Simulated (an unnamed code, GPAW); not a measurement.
# Accuracy in the optics of BaPb2N2 (model structure), part 2 of 2

How far do the settings move the optical read-outs of BaPb2N2 (model structure)? The structure is a model built here, which may or may not match a known phase. The cell is first relaxed with the unnamed code.

GPAW 26.7.0; DFT, revPBE, plane-wave PAW (GPAW data sets), scalar-relativistic, RPA, optical limit.

So far. Step 3 (Ground state): There is a gap, 1.08 eV on this mesh (points off the mesh can give less), so no carriers' term is needed. Step 6 (Fewer bands): The static polarisability goes from 7.22 to 7.10 Å.

### Step 8. Broadening, 0.5 eV

The broadening is typed; it stands in for lifetimes and for the finite mesh, and it sets peak heights.

df.py

```python
from gpaw.response.df import DielectricFunction

df = DielectricFunction('full.gpw', frequencies={'type': 'nonlinear', 'domega0': 0.03, 'omega2': 8},
                        ecut=50,
                        eta=0.5,
                        nbands=73,
                        truncation='2D',
                        txt='df.txt')
for direction in ['x']:
    df.get_polarizability(xc='RPA', direction=direction, filename=f'df_{direction}.csv')
```

Launch:

```console
> OMP_NUM_THREADS=1 python df.py
```

Numbers of over 12 decimals in the logs are rounded to 6 here.

The log of the run:

```text
Using integrator: PointIntegrator
NonLinearFrequencyDescriptor(from 0.000 to 45.857 eV, 454 points)
Nonperiodic BCs:  [False False  True]
Using integrator: PointIntegrator
NonLinearFrequencyDescriptor(from 0.000 to 45.857 eV, 454 points)
Nonperiodic BCs:  [False False  True]

Calculating chi0 body with:
    Ground state adapter containing:
    Number of spins: 1
    Number of kpoints: 196
    Number of irreducible kpoints: 24
    Number of completely occupied states: 24
    Number of partially occupied states: 24

    Linear response parametrization:
    q_c: [0.0, 0.0, 0.0]
[...]
Calculating chi0 optical extensions with:
    Ground state adapter containing:
    Number of spins: 1
    Number of kpoints: 196
    Number of irreducible kpoints: 24
    Number of completely occupied states: 24
    Number of partially occupied states: 24

    Linear response parametrization:
    Number of frequency points: 454
    Planewave cutoff: 50.0
    Number of bands: 73
    Number of planewaves: 205
    Broadening (eta): 0.5
Integrating chi0 head and wings.

Symmetries of q_c:
    Direct symmetries (Uq -> q): 6
    Indirect symmetries (TUq -> q): 6
In total 12 allowed symmetries.

24 groups of equivalent kpoints. 87.755102% reduction.

Integral kind: spectral function wings
```

This step gave:

| Quantity | Value |
| --- | --- |
| static polarisability along x | 7.080 Å |

The absorbance of the free sheet has structure finer than the step of the table below, so its rows give means over 0.5 eV, whole bins alone (the curve runs from 0 to 17.5 eV). Peaks (eV: height): base run 3.18: 19.0, 5.97: 17.7, 15.44: 7.04; broadening, 0.5 eV 4.11: 16.4.

The runs together. Table of absorbance of the free sheet by photon energy; means over each step:

```
photon energy (eV)  base run (%)  broadening, 0.5 eV (%)
               0.5        0.0540                   0.124
               1.0         0.287                   0.587
               1.5          1.50                    1.89
               2.0          4.14                    4.45
               2.5          9.66                    8.84
               3.0          17.3                    13.8
               3.5          17.7                    15.8
               4.0          18.1                    16.3
               4.5          17.3                    16.0
               5.0          14.7                    14.9
               5.5          14.8                    14.6
               6.0          16.8                    14.7
               6.5          12.5                    12.7
               7.0          9.56                    10.4
               7.5          8.39                    9.04
               8.0          7.06                    8.04
               8.5          7.25                    7.69
               9.0          7.35                    7.54
               9.5          7.10                    7.18
              10.0          6.24                    6.58
              10.5          5.53                    5.99
              11.0          5.10                    5.54
              11.5          4.64                    5.19
              12.0          4.51                    5.07
              12.5          4.79                    5.27
              13.0          5.74                    5.72
              13.5          5.96                    5.93
              14.0          5.59                    5.96
              14.5          6.30                    6.30
              15.0          6.84                    6.63
              15.5          6.82                    6.63
              16.0          6.44                    6.41
              16.5          5.89                    6.12
              17.0          5.85                    5.98
```

The static polarisability goes from 7.22 to 7.08 Å.

### Step 9. Scissors of 1 eV

The gap is opened by hand; the transitions move up and the static response falls.

Edit df.py of step 8 so:

```diff
@@ -4,5 +4,6 @@
                         ecut=50,
-                        eta=0.5,
+                        eta=0.2,
                         nbands=73,
                         truncation='2D',
+                        eshift=1,
                         txt='df.txt')
```

Launch:

```console
> OMP_NUM_THREADS=1 python df.py
```

The log of the run:

```text
Using integrator: PointIntegrator
NonLinearFrequencyDescriptor(from 0.000 to 45.857 eV, 454 points)
Nonperiodic BCs:  [False False  True]
Using integrator: PointIntegrator
NonLinearFrequencyDescriptor(from 0.000 to 45.857 eV, 454 points)
Nonperiodic BCs:  [False False  True]

Calculating chi0 body with:
    Ground state adapter containing:
    Number of spins: 1
    Number of kpoints: 196
    Number of irreducible kpoints: 24
    Number of completely occupied states: 24
    Number of partially occupied states: 24

    Linear response parametrization:
    q_c: [0.0, 0.0, 0.0]
[...]
Calculating chi0 optical extensions with:
    Ground state adapter containing:
    Number of spins: 1
    Number of kpoints: 196
    Number of irreducible kpoints: 24
    Number of completely occupied states: 24
    Number of partially occupied states: 24

    Linear response parametrization:
    Number of frequency points: 454
    Planewave cutoff: 50.0
    Number of bands: 73
    Number of planewaves: 205
    Broadening (eta): 0.2
Integrating chi0 head and wings.

Symmetries of q_c:
    Direct symmetries (Uq -> q): 6
    Indirect symmetries (TUq -> q): 6
In total 12 allowed symmetries.

24 groups of equivalent kpoints. 87.755102% reduction.

Integral kind: spectral function wings
```

This step gave:

| Property | Result |
| --- | --- |
| static polarisability along x | 5.713 Å |

The sum runs over mesh points 0.14 Å⁻¹ apart with no interpolation, so peaks are partly noise of the mesh and static values carry its error.

The absorbance of the free sheet has structure finer than the step of the table below, so its rows give means over 0.5 eV, whole bins alone (the curve runs from 0 to 17.5 eV). Peaks (eV: height): base run 3.18: 19.0, 5.97: 17.7, 15.44: 7.04; scissors of 1 eV 4.16: 23.6, 6.99: 20.2.

The runs together. The absorbance of the free sheet by photon energy; means over each step:

```csv
photon energy (eV),base run (%),scissors of 1 eV (%)
0.5,0.0540,0.0202
1.0,0.287,0.0852
1.5,1.50,0.236
2.0,4.14,0.641
2.5,9.66,2.51
3.0,17.3,6.13
3.5,17.7,12.9
4.0,18.1,21.8
4.5,17.3,21.6
5.0,14.7,21.6
5.5,14.8,20.4
6.0,16.8,17.3
6.5,12.5,17.1
7.0,9.56,19.2
7.5,8.39,14.2
8.0,7.06,10.9
8.5,7.25,9.51
9.0,7.35,7.97
9.5,7.10,8.10
10.0,6.24,8.17
10.5,5.53,7.87
11.0,5.10,6.89
11.5,4.64,6.10
12.0,4.51,5.61
12.5,4.79,5.09
13.0,5.74,4.93
13.5,5.96,5.22
14.0,5.59,6.24
14.5,6.30,6.48
15.0,6.84,6.04
15.5,6.82,6.77
16.0,6.44,7.33
16.5,5.89,7.29
17.0,5.85,6.87
```

The static polarisability goes from 7.22 to 5.71 Å.

### Step 10. Coarser mesh, 6×6×1

The spectrum is a sum over the zone, so the mesh is the first thing to converge.

This step: DFT, revPBE, plane-wave PAW (GPAW data sets), scalar-relativistic, bands at fixed density (GPAW 26.7.0).

nscf.py

```python
from ase.dft.bandgap import bandgap
from gpaw import GPAW, FermiDirac

calc = GPAW('gs.gpw').fixed_density(kpts={'size': (6, 6, 1), 'gamma': True}, nbands=79, convergence={'bands': 73},
                                    occupations=FermiDirac(0.001), txt='nscf.txt')
print('gap (eV)', bandgap(calc, output=None)[0])
print('direct gap (eV)', bandgap(calc, direct=True, output=None)[0])
print('top band over the Fermi level (eV)', min(calc.get_eigenvalues(kpt=k)[72] for k in range(len(calc.get_ibz_k_points()))) - calc.get_fermi_level())
calc.write('full.gpw', mode='all')
```

Launch:

```console
> OMP_NUM_THREADS=1 python nscf.py
```

The log of the run:

```text
Diagonalizing LCAO Hamiltonian
Converting LCAO to pw mode
convergence criteria:
- Maximum integral of absolute [eigenst]ate change: 4e-08 eV^2 / valence electron
maximum number of iterations: 150

SCF iterations
|iter     |      energy | eigst |  dens |
|iter:   1||             | +3.38 |       |
|iter:   2||             | +2.18 |       |
|iter:   3||             | +1.46 |       |
[...]
|iter:  25||             | -6.96 |       |
|iter:  26||             | -7.22 |       |
|iter:  27||             | -7.50c|       |
SCF steps: 27
  __  _  _
 | _ |_)|_||  |
 |__||  | ||/\| - 26.7.0

Versions:
  Python: 3.12.14
  ASE:    3.29.0
  Numpy:  2.5.5
  Scipy:  1.18.1
  Libxc:  7.0.0

Input parameters:
  mode=PW(ecut=450.000000),
  convergence={'bands': 73},
  gpts=array([ 20,  20, 108]),
  kpts=MonkhorstPack(size=(6, 6, 1), gamma=True),
  maxiter=150,
  nbands=79,
  occupations=Occupations(name='fermi-dirac', width=0.001, fixmagmom=False),
  parallel={},
  xc=XC(name='revPBE')

--- standard output ---
gap (eV) 1.076662
direct gap (eV) 1.076662
top band over the Fermi level (eV) 17.538961
```

This step gave:

| Item | Value |
| --- | --- |
| gap on the k-mesh | 1.077 eV |

### Step 11. Dielectric function on the coarser mesh, 6×6×1

A change of the response mesh tests the sum over the zone.

This step: DFT, revPBE, plane-wave PAW (GPAW data sets), scalar-relativistic, RPA, optical limit (GPAW 26.7.0).

Edit df.py of step 9 so:

```diff
@@ -7,3 +7,2 @@
                         truncation='2D',
-                        eshift=1,
                         txt='df.txt')
```

Launch:

```console
> OMP_NUM_THREADS=1 python df.py
```

The log of the run:

```text
Using integrator: PointIntegrator
NonLinearFrequencyDescriptor(from 0.000 to 45.517 eV, 453 points)
Nonperiodic BCs:  [False False  True]
Using integrator: PointIntegrator
NonLinearFrequencyDescriptor(from 0.000 to 45.517 eV, 453 points)
Nonperiodic BCs:  [False False  True]

Calculating chi0 body with:
    Ground state adapter containing:
    Number of spins: 1
    Number of kpoints: 36
    Number of irreducible kpoints: 7
    Number of completely occupied states: 24
    Number of partially occupied states: 24

    Linear response parametrization:
    q_c: [0.0, 0.0, 0.0]
[...]
Calculating chi0 optical extensions with:
    Ground state adapter containing:
    Number of spins: 1
    Number of kpoints: 36
    Number of irreducible kpoints: 7
    Number of completely occupied states: 24
    Number of partially occupied states: 24

    Linear response parametrization:
    Number of frequency points: 453
    Planewave cutoff: 50.0
    Number of bands: 73
    Number of planewaves: 205
    Broadening (eta): 0.2
Integrating chi0 head and wings.

Symmetries of q_c:
    Direct symmetries (Uq -> q): 6
    Indirect symmetries (TUq -> q): 6
In total 12 allowed symmetries.

7 groups of equivalent kpoints. 80.555556% reduction.

Integral kind: spectral function wings
```

Numbers from this step:

- static polarisability along x: 7.868 Å

The sum runs over mesh points 0.32 Å⁻¹ apart with no interpolation, so peaks are partly noise of the mesh; over so small a direct gap single mesh points weigh heavily, so ε∞, n and their changes from run to run can be far off.

The absorbance of the free sheet has structure finer than the step of the table below, so its rows give means over 0.5 eV, whole bins alone (the curve runs from 0 to 17.5 eV). Peaks (eV: height): base run 3.18: 19.0, 5.97: 17.7, 15.44: 7.04; dielectric function on the coarser mesh, 6×6×1 2.94: 20.7, 4.33: 18.3, 5.97: 18.5, 15.63: 7.93.

The runs together. Table of absorbance of the free sheet by photon energy; means over each step:

```csv
photon energy (eV),base run (%),"dielectric function on the coarser mesh, 6×6×1 (%)"
0.5,0.0540,0.0731
1.0,0.287,0.444
1.5,1.50,2.87
2.0,4.14,3.91
2.5,9.66,12.0
3.0,17.3,19.3
3.5,17.7,15.0
4.0,18.1,16.9
4.5,17.3,17.5
5.0,14.7,15.8
5.5,14.8,15.3
6.0,16.8,17.0
6.5,12.5,11.8
7.0,9.56,9.41
7.5,8.39,8.33
8.0,7.06,7.07
8.5,7.25,7.08
9.0,7.35,8.17
9.5,7.10,7.04
10.0,6.24,5.92
10.5,5.53,5.80
11.0,5.10,4.93
11.5,4.64,4.53
12.0,4.51,4.46
12.5,4.79,4.78
13.0,5.74,5.48
13.5,5.96,6.01
14.0,5.59,6.08
14.5,6.30,6.71
15.0,6.84,6.25
15.5,6.82,7.29
16.0,6.44,5.78
16.5,5.89,5.67
17.0,5.85,6.33
```

The static polarisability goes from 7.22 to 7.87 Å.

### Step 12. Result

Missteps, static runs and runs along another axis are left out of this table.

The runs compared:

```
no.                                             run  static polarisability along x (Å)
  1                        dielectric function, RPA                              7.221
  2                                     fewer bands                              7.101
  3                              broadening, 0.5 eV                              7.080
  4                                scissors of 1 eV                              5.713
  5  dielectric function on the coarser mesh, 6×6×1                              7.868
```

### Step 13. What came out

```
static polarisability along x : 7.22 Å
```

**Reading.** The static polarisability moves most in “scissors of 1 eV” (-21 %), “dielectric function on the coarser mesh, 6×6×1” (+9 %) and “broadening, 0.5 eV” (-2 %). On the mesh the gap is 1.08 eV and the least direct gap 1.08 eV. Across the runs of step 12 the static polarisability along x runs from 5.71 Å (scissors of 1 eV) to 7.87 Å (dielectric function on the coarser mesh, 6×6×1). Excitons and phonon-assisted transitions are missing; revPBE gaps are as a rule too small, which pulls the onset down and the polarisability up, while the missing spin-orbit coupling works the other way with such heavy atoms. Spin-orbit coupling is left out although heavy atoms are present. The curves end at 17 eV, about where the summed bands run out. GPAW gives the polarisability directly, with the Coulomb interaction cut off across the sheet. The mesh misses the corner K of the hexagonal zone, so gaps read from it can be too wide where band edges lie there. In the base run the sum runs over mesh points 0.14 Å⁻¹ apart with no interpolation, so peaks are partly noise of the mesh; over so small a direct gap single mesh points weigh heavily, so ε∞, n and their changes from run to run can be far off. Besides steps told in other documents, this task had 1 step that the program refused or didn't finish; those not told in a step above aren't shown.

[Machine, clock and banner lines and Python warnings are left out of the logs.]

[Logs are printed without paths, hosts, clocks, repeated set-up lines and the standing remarks that a program may print on its own settings, such as how far it seeks lower states.]

[Hosts, paths, dates, database ids (printed as entryN), source tags and the programs' standing remarks are cut or masked in the printed files.]
